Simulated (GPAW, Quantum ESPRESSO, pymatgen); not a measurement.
# Which functional reproduces the cell of KCl (Sylvite)?, part 2 of 2

A determination of KCl (Sylvite) (American Mineralogist 89 204 2004; from the Crystallography Open Database) has the symmetry Fm-3m by its coordinates and, in the standard setting, a = 6.2879 Å, at 298.15 K. Of 2 other database entries left by a screen for date, conditions and known doubts (one for each paper, copies merged, outliers from papers on other subjects dropped), 2 agree within 0.3 % on the edges; their volumes differ by -0.4 to +0.2 %. The calculations give a static lattice, without the thermal and zero-point expansion that the measured cell holds, so a cell somewhat smaller than measured can be the better one. The base settings aren't converged: a higher cutoff moves the PBE volume by +3.7 %. How near does each level of theory come, and at what cost?

Plane-wave DFT relaxations.

So far, conv a (Å): step 2 (PBE, the base run (Quantum ESPRESSO, GBRV 1.5 ultrasoft)) 6.30; step 3 (PBEsol) 6.19; step 4 (LDA) 6.05; step 5 (vdW-DF-cx) 6.23.

## Step 6: rVV10

Level of this step: DFT, rVV10, plane waves, GBRV 1.5 ultrasoft potentials, scalar-relativistic, no spin, cell and ions relaxed at zero pressure, no thermal or zero-point expansion (Quantum ESPRESSO).

rVV10 joins a stiff exchange to a nonlocal correlation term; it runs on the PBE potentials.

Contents of pw.in:

```
&control
  calculation = 'vc-relax'
  pseudo_dir = './'
  outdir = './tmp'
  disk_io = 'none'
  tstress = .true.
  tprnfor = .true.
  forc_conv_thr = 3.89e-04
  etot_conv_thr = 1.0e-4
  nstep = 60
/
&system
  ibrav = 0
  nat = 2
  ntyp = 2
  ecutwfc = 40
  ecutrho = 240
  occupations = 'smearing'
  smearing = 'fd'
  degauss = 0.00367
  input_dft = 'rvv10'
/
&electrons
  conv_thr = 1.0e-08
  mixing_beta = 0.4
  electron_maxstep = 120
/
&ions
/
&cell
  press_conv_thr = 0.15
/
ATOMIC_SPECIES
  K 39.098 k_pbe_v1.4.uspp.F.UPF
  Cl 35.450 cl_pbe_v1.4.uspp.F.UPF
CELL_PARAMETERS angstrom
  0.00000000 3.14395000 3.14395000
  3.14395000 0.00000000 3.14395000
  3.14395000 3.14395000 0.00000000
ATOMIC_POSITIONS crystal
  K 0.00000000 0.00000000 0.00000000
  Cl 0.50000000 0.50000000 0.50000000
K_POINTS automatic
  7 7 7 0 0 0
```

Launch:

```console
$ OMP_NUM_THREADS=1 mpirun -n 4 pw.x -nk 4 -in pw.in > pw.x.log
```

Log:

```text
[banner, memory and clock lines left out]
Program PWSCF v.7.5 starts

          URL

     IMPORTANT: XC functional enforced from input :
     Exchange-correlation= RVV10
                           (   1   4  13   4  26   0   0)
     Any further DFT definition will be discarded
     Please, verify this is what you really want

     Message from routine setup:
     using ibrav=0 with symmetry is DISCOURAGED, use correct ibrav instead

     G-vector sticks info
[...]
Computing stress (Cartesian axis) and pressure

     negative rho (up, down):  1.402E-02 0.000E+00
          total   stress  (Ry/bohr**3)                   (kbar)     P=       -2.01
[...]
0.00000000  -0.00001367  -0.00000000            0.00       -2.01       -0.00
  -0.00000000   0.00000000  -0.00001367           -0.00        0.00       -2.01

     Message from routine punch:
     Nothing written, as per user request (disk_io='none')

     [... timings left out ...]
[key lines of the parts left out:]
!    total energy              =     -90.70061976 Ry
the Fermi energy is     2.5634 ev
convergence has been achieved in  17 iterations
```

The job ended after 37 s (4 MPI ranks of Arm Neoverse V2, shared host; peak memory 0.51 GiB; 2.5 min of CPU time).

Conventional cell: a = 6.1834 Å (-1.66 %); volume 29.553 Å³ an atom.

rVV10: volume error -4.9 %, against +0.7 % for PBE; the edges move by 1.87 % at most.

## Step 7: rev-vdW-DF2

rev-vdW-DF2 pairs the second vdW-DF kernel with a softer exchange; it runs on the PBE potentials.

pw.in: that of step 6 with these lines changed.

```diff
@@ -20,3 +20,3 @@
   degauss = 0.00367
-  input_dft = 'rvv10'
+  input_dft = 'vdw-df2-b86r'
 /
```

Log:

```text
[banner, memory and clock lines left out]
Program PWSCF v.7.5 starts

          URL

     IMPORTANT: XC functional enforced from input :
     Exchange-correlation= VDW-DF2-B86R
                           (   1   4  26   0   2   0   0)
     Any further DFT definition will be discarded
     Please, verify this is what you really want

     Message from routine setup:
     using ibrav=0 with symmetry is DISCOURAGED, use correct ibrav instead

[...]
0.00000000  -0.00000000  -0.00000905            0.00       -0.00       -1.33

     Message from routine punch:
     Nothing written, as per user request (disk_io='none')

     [... timings left out ...]
Note: The following floating-point exceptions are signalling: IEEE_UNDERFLOW_FLAG
Note: The following floating-point exceptions are signalling: IEEE_UNDERFLOW_FLAG
Note: The following floating-point exceptions are signalling: IEEE_UNDERFLOW_FLAG
Note: The following floating-point exceptions are signalling: IEEE_UNDERFLOW_FLAG
[key lines of the parts left out:]
!    total energy              =     -90.62549689 Ry
the Fermi energy is     2.4817 ev
convergence has been achieved in  11 iterations
```

Elapsed: 45 s, on 4 MPI ranks; peak memory 0.51 GiB.

Conventional cell: a = 6.2079 Å (-1.27 %); volume 29.904 Å³ an atom.

rev-vdW-DF2: volume error -3.8 %, against +0.7 % for PBE; the edges move by 1.49 % at most.

## Step 8: PBE (QE, PseudoDojo)

Quantum ESPRESSO runs PBE again with another set of potentials, PseudoDojo 0.4.1 norm-conserving, and a cutoff of 1143 eV that wasn't tested.

pw.in: that of step 7 with these lines changed.

```diff
@@ -15,4 +15,4 @@
   ntyp = 2
-  ecutwfc = 40
-  ecutrho = 240
+  ecutwfc = 84
+  ecutrho = 336
   occupations = 'smearing'
@@ -20,3 +20,2 @@
   degauss = 0.00367
-  input_dft = 'vdw-df2-b86r'
 /
@@ -33,4 +32,4 @@
 ATOMIC_SPECIES
-  K 39.098 k_pbe_v1.4.uspp.F.UPF
-  Cl 35.450 cl_pbe_v1.4.uspp.F.UPF
+  K 39.098 K.upf
+  Cl 35.450 Cl.upf
 CELL_PARAMETERS angstrom
```

Log:

```text
[banner, memory and clock lines left out]
Program PWSCF v.7.5 starts

          URL

     Message from routine setup:
     using ibrav=0 with symmetry is DISCOURAGED, use correct ibrav instead

     G-vector sticks info

     bravais-lattice index     =            0
     lattice parameter (alat)  =       8.4021  a.u.
     unit-cell volume          =     419.4242 (a.u.)^3
     number of atoms/cell      =            2
[...]
Total force =     0.000000     Total SCF correction =     0.000000

     Computing stress (Cartesian axis) and pressure

          total   stress  (Ry/bohr**3)                   (kbar)     P=        0.02
[...]
0.00000000   0.00000015   0.00000000            0.00        0.02        0.00
   0.00000000   0.00000000   0.00000015            0.00        0.00        0.02

     Message from routine punch:
     Nothing written, as per user request (disk_io='none')

     [... timings left out ...]
[key lines of the parts left out:]
!    total energy              =     -93.19732236 Ry
the Fermi energy is     1.9272 ev
convergence has been achieved in  11 iterations
```

Wall time 35 s (4 MPI ranks); peak memory 0.32 GiB; 2.3 min of CPU time.

Conventional cell: a = 6.3798 Å (+1.46 %); volume 32.459 Å³ an atom.

PBE (QE, PseudoDojo): volume error +4.4 %, against +0.7 % for PBE; the edges move by 1.24 % at most; the base run's own cutoff isn't converged, which accounts for much of it.

## Step 9: Side by side

```csv
run,Δa (%),ΔV (%),wall time
PBE,+0.22,+0.7,19 s
PBEsol,-1.59,-4.7,20 s
LDA,-3.83,-11.1,21 s
vdW-DF-cx,-0.96,-2.9,46 s
rVV10,-1.66,-4.9,37 s
rev-vdW-DF2,-1.27,-3.8,45 s
"PBE (QE, PseudoDojo)",+1.46,+4.4,35 s
```

Quantum ESPRESSO times are on 4 MPI ranks of Arm Neoverse V2, shared host.

## Step 10: Summary of results

| Quantity | Value |
| --- | --- |
| measured volume | 31.076 Å³ an atom |
| range over the levels shown, base settings | -11.1 to +0.7 % |
| a, PBE | 6.3015 Å (measured 6.2879 Å) |

What this shows: Among the levels shown here at base settings, second runs of a level in another program or with other potentials apart, nearest the measured volume is PBE (+0.7 %) and furthest LDA (-11.1 %). Thermal and zero-point motion add to the measured volume, from a few tenths of a percent in stiff or open networks to a few percent in soft salts, soft metals and crystals of the lightest elements, and a static lattice lacks it, so the fair target lies somewhat below the measured value, by an amount that wasn't calculated. The other entries differ from the reference by up to 0.4 % in volume. The order among levels that lie close together is therefore not settled, and convergence was looked at for the base level at most. LDA and PBE bracket the measured volume, as they mostly do. PBE (QE, PseudoDojo) lands +3.8 points from the PBE run with GBRV potentials; the base run's own cutoff isn't converged, which accounts for much of it. A further PBE run with a higher cutoff moved an edge by 1.22 % and the volume by +3.7 %, so the base settings aren't converged to better than that, and agreement or rank within it isn't safe. Among the Quantum ESPRESSO levels shown, wall times run from 19 s (PBE) to 46 s (vdW-DF-cx); they depend on the number of relaxation steps and on a shared host as well as on the functional. The series held 12 more runs that this account leaves out, of which 2 used unsound settings on purpose. Further levels at base settings are among them, so «nearest», «furthest» and the ranges hold for the levels shown alone.

[Logs are printed without paths, hosts, clocks, repeated set-up lines and the standing remarks that a program may print on its own settings, such as how far it seeks lower states.]

[Hosts, paths, dates, database ids (printed as entryN), source tags and the programs' standing remarks are cut or masked in the printed files.]

[Quantum ESPRESSO's closing line is left out.]
